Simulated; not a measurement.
# vanadium_Ca (−1) in a 144-atom cell of CaC2 (C2/m)

Aim: the structure, spin and electronic states of vanadium_Ca in CaC2 (C2/m) with charge −1. The model is a cell of 144 host atoms with 1 Ca taken out and 1 V put in.

Main program and level: unnamed code; plane-wave PAW DFT, PBEsol; relaxation and single points of a defect supercell at fixed charge in a uniform background.

## (1) Starting point

The cell holds 144 atoms: 47 Ca, 96 C and 1 V. Its edges and angles: a = 15.111 Å, b = 12.025 Å, c = 14.690 Å, α = 104.8°, β = 90.0°, γ = 118.1°. It derives from CaC2 (space group C2/m). Nearest the centre at fractional (0.550, 0.467, 0.623): V91 at 0.00 Å, C96 at 2.54 Å, C57 at 2.58 Å, C93 at 2.58 Å, C48 at 2.68 Å, C84 at 2.68 Å, C94 at 2.71 Å, C45 at 2.73 Å. The cell carries charge −1.

The host's dielectric constants go in as inputs: principal values (3.70, 4.21, 4.34) for the electrons alone, principal values (8.41, 9.15, 10.14) with the ions, from a response run on this crystal (DFPT, PBEsol) at that run's own cell.

The cell's shortest repeat is 12.0 Å.

## (2) Relaxing the atoms, PBEsol

Each atom starts 0.08 Å or so off its site in a random direction. Forces are taken at the zone centre alone. The cell holds 1 electron more than the neutral one, with a uniform background that keeps it neutral on the whole.

qm1.relax_smeared/input.yaml reads:

```yaml
crystal:
  lattice:
    - [0.0, -15.11062313, 0.0]
    - [-10.60621264, 5.66648367, -0.0045934]
    - [4.26982493, 0.0, -14.05625612]
  atoms:
    - { symbol: Ca, position: [0.05017811, 0.1338083, 0.12330897] }
    - { symbol: Ca, position: [0.19982189, 0.19952503, 0.37669103] }
[... 6 atom lines left out ...]
    - { symbol: C, position: [0.22993625, 0.27982999, 0.71730811] }
[... 28 atom lines left out ...]
    - { symbol: Ca, position: [0.44982189, 0.19952503, 0.37669103] }
    - { symbol: C, position: [0.47993625, 0.27982999, 0.21730811] }
[... 1 atom line left out ...]
    - { symbol: C, position: [0.38728124, 0.03274999, 0.47050864] }
[... 1 atom line left out ...]
    - { symbol: Ca, position: [0.30017811, 0.1338083, 0.62330897] }
    - { symbol: Ca, position: [0.44982189, 0.19952503, 0.87669103] }
    - { symbol: C, position: [0.47993625, 0.27982999, 0.71730811] }
[... 2 atom lines left out ...]
    - { symbol: C, position: [0.36271876, 0.30058335, 0.52949136] }
[... 1 atom line left out ...]
    - { symbol: Ca, position: [0.44982189, 0.53285837, 0.37669103] }
[... 2 atom lines left out ...]
    - { symbol: C, position: [0.38728124, 0.36608332, 0.47050864] }
[... 1 atom line left out ...]
    - { symbol: Ca, position: [0.30017811, 0.46714163, 0.62330897] }
    - { symbol: Ca, position: [0.44982189, 0.53285837, 0.87669103] }
    - { symbol: C, position: [0.47993625, 0.61316332, 0.71730811] }
    - { symbol: C, position: [0.27006375, 0.38683668, 0.78269189] }
    - { symbol: C, position: [0.38728124, 0.36608332, 0.97050864] }
    - { symbol: C, position: [0.36271876, 0.63391668, 0.52949136] }
[... 4 atom lines left out ...]
    - { symbol: C, position: [0.38728124, 0.69941665, 0.47050864] }
[... 6 atom lines left out ...]
    - { symbol: C, position: [0.36271876, 0.96725001, 0.52949136] }
[... 1 atom line left out ...]
    - { symbol: Ca, position: [0.69982189, 0.19952503, 0.37669103] }
[... 4 atom lines left out ...]
    - { symbol: Ca, position: [0.55017811, 0.1338083, 0.62330897] }
[... 1 atom line left out ...]
    - { symbol: C, position: [0.72993625, 0.27982999, 0.71730811] }
[... 2 atom lines left out ...]
    - { symbol: C, position: [0.61271876, 0.30058335, 0.52949136] }
[... 1 atom line left out ...]
    - { symbol: Ca, position: [0.69982189, 0.53285837, 0.37669103] }
[... 1 atom line left out ...]
    - { symbol: C, position: [0.52006375, 0.38683668, 0.28269189] }
    - { symbol: C, position: [0.63728124, 0.36608332, 0.47050864] }
    - { symbol: C, position: [0.61271876, 0.63391668, 0.02949136] }
    - { symbol: V, position: [0.55017811, 0.46714163, 0.62330897] }
    - { symbol: Ca, position: [0.69982189, 0.53285837, 0.87669103] }
    - { symbol: C, position: [0.72993625, 0.61316332, 0.71730811] }
    - { symbol: C, position: [0.52006375, 0.38683668, 0.78269189] }
    - { symbol: C, position: [0.63728124, 0.36608332, 0.97050864] }
    - { symbol: C, position: [0.61271876, 0.63391668, 0.52949136] }
[... 4 atom lines left out ...]
    - { symbol: C, position: [0.63728124, 0.69941665, 0.47050864] }
[... 1 atom line left out ...]
    - { symbol: Ca, position: [0.55017811, 0.80047497, 0.62330897] }
    - { symbol: Ca, position: [0.69982189, 0.8661917, 0.87669103] }
    - { symbol: C, position: [0.72993625, 0.94649665, 0.71730811] }
    - { symbol: C, position: [0.52006375, 0.72017001, 0.78269189] }
    - { symbol: C, position: [0.63728124, 0.69941665, 0.97050864] }
[... 19 atom lines left out ...]
    - { symbol: Ca, position: [0.80017811, 0.46714163, 0.62330897] }
[... 2 atom lines left out ...]
    - { symbol: C, position: [0.77006375, 0.38683668, 0.78269189] }
[... 1 atom line left out ...]
    - { symbol: C, position: [0.86271876, 0.63391668, 0.52949136] }
[... 4 atom lines left out ...]
    - { symbol: C, position: [0.88728124, 0.69941665, 0.47050864] }
[... 1 atom line left out ...]
    - { symbol: Ca, position: [0.80017811, 0.80047497, 0.62330897] }
[... 2 atom lines left out ...]
    - { symbol: C, position: [0.77006375, 0.72017001, 0.78269189] }
[... 1 atom line left out ...]
    - { symbol: C, position: [0.86271876, 0.96725001, 0.52949136] }
  host:
    repeats: [4, 3, 2]
    atoms:
      - { symbol: Ca, position: [0.20071245, 0.4014249, 0.24661794] }
      - { symbol: Ca, position: [0.79928755, 0.5985751, 0.75338206] }
      - { symbol: C, position: [0.91974498, 0.83948996, 0.43461623] }
      - { symbol: C, position: [0.08025502, 0.16051004, 0.56538377] }
      - { symbol: C, position: [0.54912498, 0.09824996, 0.94101729] }
      - { symbol: C, position: [0.45087502, 0.90175004, 0.05898271] }
total_charge: -1
basis:
  ecutwfc: 420
  xc_grid: 2
hamiltonian:
  xc: pbesol
kpoints:
  mp_grid: { grid: [1, 1, 1] }
scf:
  occupations: { method: fermi_dirac, width: 0.01 }
  max_iter: 80
output:
  forces: true
  charged_corrections:
    epsilon: [[4.32, 0.0, -0.05], [0.0, 3.7, 0.0], [-0.05, 0.0, 4.23]]
    static_epsilon: [[8.89, 0.0, 0.78], [0.0, 9.15, 0.0], [0.78, 0.0, 9.66]]
    defect_position: [0.550178, 0.467142, 0.623309]
relax:
  f_tol: 0.01
  max_steps: 80
  random_displacement: { amplitude: 0.08, seed: 7 }
checkpoint:
  write: "../qm1.relax_smeared.run"
  compress: false
  write_wavefunctions: true
  write_every: 100000
```

The run is started by

```
dft run input.yaml --threads 4 --pin off --max-ram 15073MiB --backend cpu --events-out ev --progress --plain --runs-dir out
```

Numbers of over 12 decimals in the logs are rounded to 6 here.

The program printed:

```text
[... repeated set-up lines and file paths are left out, and long positions are rounded to six places ...]
Engine: dft, aarch64-unknown-linux-gnu
Pseudopotentials: kind: paw
Pseudopotential: Ca, paw, valence charge 10, recommended cutoff 420 eV (normal), Ca.paw
Pseudopotential: C, paw, valence charge 4, recommended cutoff 420 eV (normal), C.paw
Pseudopotential: V, paw, valence charge 13, recommended cutoff 420 eV (normal), V.paw
Functional definition: PBEsol
  exchange = pbesol_x
  correlation = pbesol_c
Crystal: 144 atoms, lattice volume = 2253.043 Å³
Basis set: ecut = 420 eV, 44029 PW (Γ), exchange–correlation on 216×162×200 points (8 copies of the dense FFT grid, shifted against one another)
Bands: 578, of which v1, the nominal top of the filled ones, is band 434 counted from 1 (433 counted from 0)
Symmetry: 1 space group operations
k-points: 1
Non-local potential: Ca, projectors of the file, l = 0: 3, l = 1: 2, l = 2: 2
Non-local potential: C, projectors of the file, l = 0: 2, l = 1: 2, l = 2: 1
Non-local potential: V, projectors of the file, l = 0: 3, l = 1: 2, l = 2: 3, l = 3: 1
PAW form: soft (Blöchl's): semilocal exchange-correlation on the pseudo side does not see the compensation charge
PAW frozen core: Ca, regenerated for the run's functional, and the local potential with it (the file was generated under x = pbe(κ = 0.804, μ = 0.219515), c = pbe(β = 0.066725))
PAW frozen core: C, regenerated for the run's functional, and the local potential with it (the file was generated under x = pbe(κ = 0.804, μ = 0.219515), c = pbe(β = 0.066725))
PAW frozen core: V, regenerated for the run's functional, and the local potential with it (the file was generated under x = pbe(κ = 0.804, μ = 0.219515), c = pbe(β = 0.066725))
PAW one-centre angular grid: Ca, 110 points (default); XC on 64 Gauss nodes
PAW one-centre angular grid: C, 110 points (default); XC on 64 Gauss nodes
PAW one-centre angular grid: V, 590 points (default); XC on 64 Gauss nodes
Initial density: superposition of atomic densities (neutral atoms scaled as one to the charged cell's electrons: chi_scale 0, normalization atom), corrected by the library's trained network
Initial wavefunctions: pseudopotential atomic-orbital guess
Functional: x = pbesol(κ = 0.804, μ = 0.123457), c = pbesol(β = 0.046)
SCF iter   1: F=—  HF=-110843.090399 eV  |F-HF|=—  |Δ(HF+E_count)|=         —  Δρ=1.10e-2  dr2=2.29e0  ethr=1.77e-3  ⟨swp⟩=7.0  Hψ=2366  notcnv=0  defer=75
preconditioner: auto → Resta (q_TF=auto, 2.327 Å⁻¹)  ε∞=3.2  [insulator: Δε(μ)=0.307 eV  Ē_g=14.499 eV  σ=0.010 eV  W_gap=1.00  n_scr=482 (ndim 8)  ℏωp=21.7 eV  f_vac=0.000  D(μ)=0.00/eV (n_scr^D=0)  ε∞_Penn≈3.2]
SCF iter   2: F=—  HF=-110842.556779 eV  |F-HF|=—  |Δ(HF+E_count)|=   5.34e-1  Δρ=5.53e-3  dr2=4.11e-1  ethr=2.64e-4  ⟨swp⟩=2.0  Hψ=1111  notcnv=0  defer=132
SCF iter   3: F=—  HF=-110842.592380 eV  |F-HF|=—  |Δ(HF+E_count)|=   3.56e-2  Δρ=6.60e-3  dr2=6.24e-1  ethr=4.73e-5  ⟨swp⟩=5.0  Hψ=904  notcnv=0  defer=132
SCF iter   4: F=—  HF=-110842.542246 eV  |F-HF|=—  |Δ(HF+E_count)|=   5.01e-2  Δρ=9.36e-3  dr2=2.35e0  ethr=4.73e-5  ⟨swp⟩=3.0  Hψ=1563  notcnv=0  defer=136  recentre
SCF iter   5: F=—  HF=-110842.522887 eV  |F-HF|=—  |Δ(HF+E_count)|=   1.94e-2  Δρ=5.21e-3  dr2=3.76e-1  ethr=4.73e-5  ⟨swp⟩=3.0  Hψ=885  notcnv=0  defer=136
SCF iter   6: F=—  HF=-110842.570310 eV  |F-HF|=—  |Δ(HF+E_count)|=   4.74e-2  Δρ=1.40e-2  dr2=2.32e0  ethr=4.33e-5  ⟨swp⟩=2.0  Hψ=1108  notcnv=0  defer=135  recentre
SCF iter   7: F=—  HF=-110842.516896 eV  |F-HF|=—  |Δ(HF+E_count)|=   5.34e-2  Δρ=9.14e-3  dr2=1.06e0  ethr=4.33e-5  ⟨swp⟩=2.0  Hψ=881  notcnv=0  defer=135
SCF iter   8: F=—  HF=-110842.511182 eV  |F-HF|=—  |Δ(HF+E_count)|=   5.71e-3  Δρ=4.52e-3  dr2=1.87e-1  ethr=4.33e-5  ⟨swp⟩=2.0  Hψ=882  notcnv=0  defer=135
SCF iter   9: F=—  HF=-110842.507039 eV  |F-HF|=—  |Δ(HF+E_count)|=   4.14e-3  Δρ=3.94e-3  dr2=1.69e-1  ethr=2.15e-5  ⟨swp⟩=1.0  Hψ=443  notcnv=0  defer=135
SCF iter  10: F=—  HF=-110842.497655 eV  |F-HF|=—  |Δ(HF+E_count)|=   9.38e-3  Δρ=7.67e-4  dr2=6.83e-3  ethr=1.95e-5  ⟨swp⟩=2.0  Hψ=881  notcnv=0  defer=135
SCF iter  11: F=—  HF=-110842.497574 eV  |F-HF|=—  |Δ(HF+E_count)|=   8.08e-5  Δρ=5.76e-4  dr2=4.09e-3  ethr=7.87e-7  ⟨swp⟩=2.0  Hψ=444  notcnv=0  defer=135
SCF iter  12: F=—  HF=-110842.497500 eV  |F-HF|=—  |Δ(HF+E_count)|=   7.41e-5  Δρ=9.07e-5  dr2=8.90e-5  ethr=4.71e-7  ⟨swp⟩=1.0  Hψ=443  notcnv=0  defer=135
SCF iter  13: F=—  HF=-110842.497599 eV  |F-HF|=—  |Δ(HF+E_count)|=   9.85e-5  Δρ=1.73e-4  dr2=3.54e-4  ethr=1.03e-8  ⟨swp⟩=2.0  Hψ=1013  notcnv=0  defer=135
SCF iter  14: F=—  HF=-110842.497590 eV  |F-HF|=—  |Δ(HF+E_count)|=   8.05e-6  Δρ=4.62e-5  dr2=2.31e-5  ethr=1.03e-8  ⟨swp⟩=2.0  Hψ=878  notcnv=0  defer=135
SCF iter  15: F=—  HF=-110842.497590 eV  |F-HF|=—  |Δ(HF+E_count)|=   5.53e-7  Δρ=2.07e-5  dr2=3.81e-6  ethr=2.66e-9  ⟨swp⟩=2.0  Hψ=445  notcnv=0  defer=135
SCF iter  16: F=-110842.497589 eV  HF=-110842.497590 eV  |F-HF|=1.15e-6  |Δ(HF+E_count)|=   9.02e-8  Δρ=1.07e-5  dr2=1.41e-6  ethr=2.88e-10  ⟨swp⟩=3.0  Hψ=1018  notcnv=0
SCF 1 converged in 16 iterations: F = -110842.497589 eV  dr2 = 1.41e-6
  greatest PAW one-centre occupation: 0.999 electrons in one spin orbital (limit 2), on the V atom at site 90 (counted from 0), in its partial waves of l = 0
relax step   1: F+E_penalty+E_count = -110842.49758866 eV  Δ(F+E_penalty+E_count) = +0.000e0 eV  max|allowed force component| = 1.169e1 eV/Å  Δτ_max = 0.0000 Å  (16 SCF iters, dr2 threshold 2.50e-6 eV, accepted)
[... the SCF cycles and remarks between the steps are left out from here to the last step ...]
relax step   2: F+E_penalty+E_count = -110852.12622699 eV  Δ(F+E_penalty+E_count) = -9.629e0 eV  max|allowed force component| = 1.633e0 eV/Å  Δτ_max = 0.1949 Å  (13 SCF iters, dr2 threshold 1.00e-4 eV, accepted)
relax step   3: F+E_penalty+E_count = -110853.47541497 eV  Δ(F+E_penalty+E_count) = -1.349e0 eV  max|allowed force component| = 1.241e0 eV/Å  Δτ_max = 0.1948 Å  (11 SCF iters, dr2 threshold 1.00e-4 eV, accepted)
relax step   4: F+E_penalty+E_count = -110853.90611163 eV  Δ(F+E_penalty+E_count) = -4.307e-1 eV  max|allowed force component| = 1.377e0 eV/Å  Δτ_max = 0.1923 Å  (8 SCF iters, dr2 threshold 9.63e-5 eV, accepted)
relax step   5: F+E_penalty+E_count = -110854.09833012 eV  Δ(F+E_penalty+E_count) = -1.922e-1 eV  max|allowed force component| = 7.743e-1 eV/Å  Δτ_max = 0.0756 Å  (6 SCF iters, dr2 threshold 1.00e-4 eV, accepted)
relax step   6: F+E_penalty+E_count = -110854.18153324 eV  Δ(F+E_penalty+E_count) = -8.320e-2 eV  max|allowed force component| = 4.735e-1 eV/Å  Δτ_max = 0.0957 Å  (6 SCF iters, dr2 threshold 1.00e-4 eV, accepted)
relax step   7: F+E_penalty+E_count = -110854.20774048 eV  Δ(F+E_penalty+E_count) = -2.621e-2 eV  max|allowed force component| = 1.601e-1 eV/Å  Δτ_max = 0.0597 Å  (6 SCF iters, dr2 threshold 7.09e-5 eV, accepted)
relax step   8: F+E_penalty+E_count = -110854.21356813 eV  Δ(F+E_penalty+E_count) = -5.828e-3 eV  max|allowed force component| = 6.731e-2 eV/Å  Δτ_max = 0.0221 Å  (6 SCF iters, dr2 threshold 2.93e-6 eV, accepted)
relax step   9: F+E_penalty+E_count = -110854.19246264 eV  Δ(F+E_penalty+E_count) = +2.111e-2 eV  max|allowed force component| = 2.052e-1 eV/Å  Δτ_max = 0.0457 Å  (7 SCF iters, dr2 threshold 5.18e-7 eV, rejected (line search))
relax step  10: F+E_penalty+E_count = -110854.21588268 eV  Δ(F+E_penalty+E_count) = -2.315e-3 eV  max|allowed force component| = 2.495e-2 eV/Å  Δτ_max = 0.0219 Å  (7 SCF iters, accepted)
relax step  11: F+E_penalty+E_count = -110854.21613457 eV  Δ(F+E_penalty+E_count) = -2.519e-4 eV  max|allowed force component| = 1.070e-2 eV/Å  Δτ_max = 0.0069 Å  (6 SCF iters, accepted)
SCF iter   1: F=—  HF=-110854.216367 eV  |F-HF|=—  |Δ(HF+E_count)|=         —  Δρ=1.66e-4  dr2=3.36e-4  ethr=3.84e-7  ⟨swp⟩=5.0  Hψ=1273  notcnv=0  defer=132
SCF iter   2: F=—  HF=-110854.216261 eV  |F-HF|=—  |Δ(HF+E_count)|=   1.06e-4  Δρ=7.92e-5  dr2=6.37e-5  ethr=3.87e-8  ⟨swp⟩=2.0  Hψ=860  notcnv=0  defer=132
SCF iter   3: F=—  HF=-110854.216247 eV  |F-HF|=—  |Δ(HF+E_count)|=   1.40e-5  Δρ=1.04e-5  dr2=1.47e-6  ethr=7.34e-9  ⟨swp⟩=2.0  Hψ=832  notcnv=0  defer=132
SCF iter   4: F=—  HF=-110854.216247 eV  |F-HF|=—  |Δ(HF+E_count)|=   2.21e-8  Δρ=2.27e-6  dr2=1.47e-7  ethr=1.70e-10  ⟨swp⟩=2.0  Hψ=880  notcnv=0  defer=132
iter 5 did not close the SCF: its close was put off for the readings that it lacked (scf_convergence_deferred on its scf_iter line)
SCF iter   5: F=-110854.216247 eV  HF=-110854.216247 eV  |F-HF|=5.25e-9  |Δ(HF+E_count)|=  6.11e-10  Δρ=7.84e-7  dr2=1.46e-8  ethr=1.69e-11  ⟨swp⟩=2.0  Hψ=880  notcnv=0  defer=132
SCF iter   6: F=-110854.216247 eV  HF=-110854.216247 eV  |F-HF|=7.86e-10  |Δ(HF+E_count)|=   1.57e-9  Δρ=3.34e-7  dr2=1.55e-9  ethr=1.68e-12  ⟨swp⟩=2.0  Hψ=1464  notcnv=0
SCF 12 converged in 6 iterations: F = -110854.216247 eV  dr2 = 1.55e-9
relax step  12: F+E_penalty+E_count = -110854.21624717 eV  Δ(F+E_penalty+E_count) = -1.126e-4 eV  max|allowed force component| = 4.188e-3 eV/Å  Δτ_max = 0.0018 Å  (6 SCF iters, accepted)
NSCF: frozen V_eff on 1 k-points
the band table was solved once a step of the walk had ended and its energy, with any forces and stress, was formed, with the checks that follow a solve (2220 applications of the Hamiltonian). They found nothing against the state; [...]
SCF converged after 6 iterations
Free energy (F): -110854.216247 eV
Harris-Foulkes:  -110854.216247 eV  (|F-HF|=7.86e-10)
Internal energy: -110854.216247 eV  (E = F + TS)
E sigma→0 (E₀):  -110854.216247 eV
Fermi energy:    6.549755 eV
--- Per-component energies (eV) ---
  E_band       = -7260.348891
  E_kinetic    = 21689.429085
  E_local      = -47122.331676  (includes V_loc(G=0)·N_el)
  E_nonlocal   = 5687.264200
  E_hartree    = 15042.769987
  E_xc         = -11014.858808
  E_vxc        = -13756.902890  (∫ρ·V_xc dr)
  E_paw        = -49530.387403  (= ΣΔE_a)
  E_vpaw       = -3843.347373  (= ΣTr[D̂ρ^β])
  E_aug_tail   = 0.000636  (compensation charges beyond the density's cutoff)
  E_ewald      = -45613.860929
  E_core_change = 7.758661  (= ΣΔE_core)
  E_smearing   = -0.000000  (= −TS)
  E_closure    = 0.000000  (closes the sum)
  E_deformation_potential = -14.416392  (in the stress; not in F)
  Σ components = -110854.216247   (vs F -110854.216247, Δ=0.00e0)
--- Forces (eV/Å), atoms counted from 1 ---
  atom   1  Ca     0.00047901    -0.00015391    -0.00020689
  atom   2  Ca     0.00028265    -0.00027412     0.00053510
  [... 42 atoms left out ...]
  atom  45  C     -0.00061051    -0.00143202    -0.00012200
  [... 2 atoms left out ...]
  atom  48  C      0.00234900     0.00029184    -0.00415398
  [... 4 atoms left out ...]
  atom  53  C     -0.00332586    -0.00195946    -0.00006404
  [... 3 atoms left out ...]
  atom  57  C     -0.00223842     0.00120538    -0.00276120
  [... 26 atoms left out ...]
  atom  84  C      0.00249534    -0.00059823    -0.00243716
  [... 4 atoms left out ...]
  atom  89  C     -0.00300577    -0.00011842     0.00125174
  [... 1 atom left out ...]
  atom  91  V      0.00194393     0.00207563     0.00223008
  [... 1 atom left out ...]
  atom  93  C     -0.00089402    -0.00193475    -0.00414640
  atom  94  C     -0.00105538     0.00175095     0.00061569
  [... 1 atom left out ...]
  atom  96  C     -0.00176491     0.00015371    -0.00026554
  [... 48 atoms left out ...]
  max |Σ_I F_I| component: 4.84e-6 eV/Å
--- Charged-cell corrections in eV (Makov–Payne, q = -1.000 e, ε = [[8.890, 0.000, 0.780], [0.000, 9.150, 0.000], [0.780, 0.000, 9.660]]) ---
  F (periodic)     = -110854.216247  (uncorrected; the corrections below are reported, never added to it)
  E_corr1          = +0.169697  (monopole, q²α_M/2ε̄L, of the cell on which ε is isotropic)
  F Makov-Payne    = -110854.046550  (F + E_corr1; no measured alignment; for a localised charge, not one spread in a band: unchecked)
  no potential alignment in this run, which stands beside a crystal: run the host's input off dft write-host-input, and read the two finished runs by dft place-levels (neither reads a slab, a wire or a sheet, whose cell leaves a vacuum)
--- Band table (eV) ---
  k-point 0: bands = ["-57.7091", "-34.0662", "-33.7814", "-33.7412", [... 570 left out ...] "11.3272", "11.3318", "11.3587", "11.3837"]
--- Relaxed structure (12 steps of the walk, 11 accepted, 0 SCFs on fresh bases) ---
  F+E_penalty+E_count = -110854.21624717 eV   max|allowed force component| = 4.188e-3 eV/Å
  atoms:
    - { symbol: Ca, position: [0.048955, 0.130231, 0.121759] }
    - { symbol: Ca, position: [0.207650, 0.210391, 0.382959] }
    [... 42 atoms left out ...]
    - { symbol: C, position: [0.481539, 0.278256, 0.722742] }
    [... 2 atoms left out ...]
    - { symbol: C, position: [0.392365, 0.329146, 0.550174] }
    [... 4 atoms left out ...]
    - { symbol: C, position: [0.408121, 0.389384, 0.485853] }
    [... 3 atoms left out ...]
    - { symbol: C, position: [0.515630, 0.601267, 0.698438] }
    [... 26 atoms left out ...]
    - { symbol: C, position: [0.606029, 0.325234, 0.546089] }
    [... 4 atoms left out ...]
    - { symbol: C, position: [0.634817, 0.388672, 0.484189] }
    [... 1 atom left out ...]
    - { symbol: V, position: [0.553159, 0.477031, 0.595950] }
    [... 1 atom left out ...]
    - { symbol: C, position: [0.684216, 0.599642, 0.698008] }
    - { symbol: C, position: [0.517795, 0.387249, 0.785807] }
    [... 1 atom left out ...]
    - { symbol: C, position: [0.601846, 0.605823, 0.523957] }
    [... 48 atoms left out ...]
```

Elapsed: 7.9 min, on 4 threads of Arm Neoverse V1, shared host; peak memory 3.8 GiB; 31 min of CPU time.

The steps of the relaxation:

| step | energy less that of the first step (eV) | largest force component (eV/Å) |
| --- | --- | --- |
| 1 | 0.0000 | 11.6866 |
| 2 | -9.6286 | 1.6328 |
| 3 | -10.9778 | 1.2411 |
| 4 | -11.4085 | 1.3766 |
| 5 | -11.6007 | 0.7743 |
| 6 | -11.6839 | 0.4735 |
| 7 | -11.7102 | 0.1601 |
| 8 | -11.7160 | 0.0673 |
| 9 | -11.6949 | 0.2052 |
| 10 | -11.7183 | 0.0249 |
| 11 | -11.7185 | 0.0107 |
| 12 | -11.7187 | 0.0042 |

Relaxation step 9 was tried and not accepted.

The atoms that moved most (Å, from the sites as typed, ahead of the random displacement, the mean shift of all atoms taken out):

```csv
atom,dx,dy,dz,length
C93,0.059,0.613,0.269,0.672
C57,0.044,-0.608,0.263,0.664
C48,-0.216,-0.287,-0.293,0.464
V91,-0.224,0.010,0.382,0.443
C142,0.282,-0.059,0.312,0.425
C106,0.272,0.076,0.312,0.421
C84,-0.192,0.240,-0.236,0.387
C53,-0.183,-0.184,-0.218,0.339
```

The largest force component ends at 0.0042 eV/Å, within the tolerance of 0.01 eV/Å. The energy fell by 11.72 eV, counted from the randomly displaced start.

Neighbours of V91 at the end:

```
atom  distance (Å)
 C96         1.955
 C93         2.112
 C57         2.114
 C48         2.199
 C84         2.280
 C53         2.341
 C89         2.385
 C45         3.193
 C94         3.198
C101         3.250
```

(Continued in part 2 of 2.)

[Logs are printed without paths, hosts, clocks, repeated set-up lines and the standing remarks that a program may print on its own settings, such as how far it seeks lower states.]

[Hosts, paths, dates, database ids (printed as entryN), source tags and the programs' standing remarks are cut or masked in the printed files.]

[A defect's name tells the site on which it was built; relaxed atoms can leave that site.]

[For some hosts the program warned that the k-mesh of the response run may be too coarse for force constants and the static dielectric constant; such warnings are not shown here.]
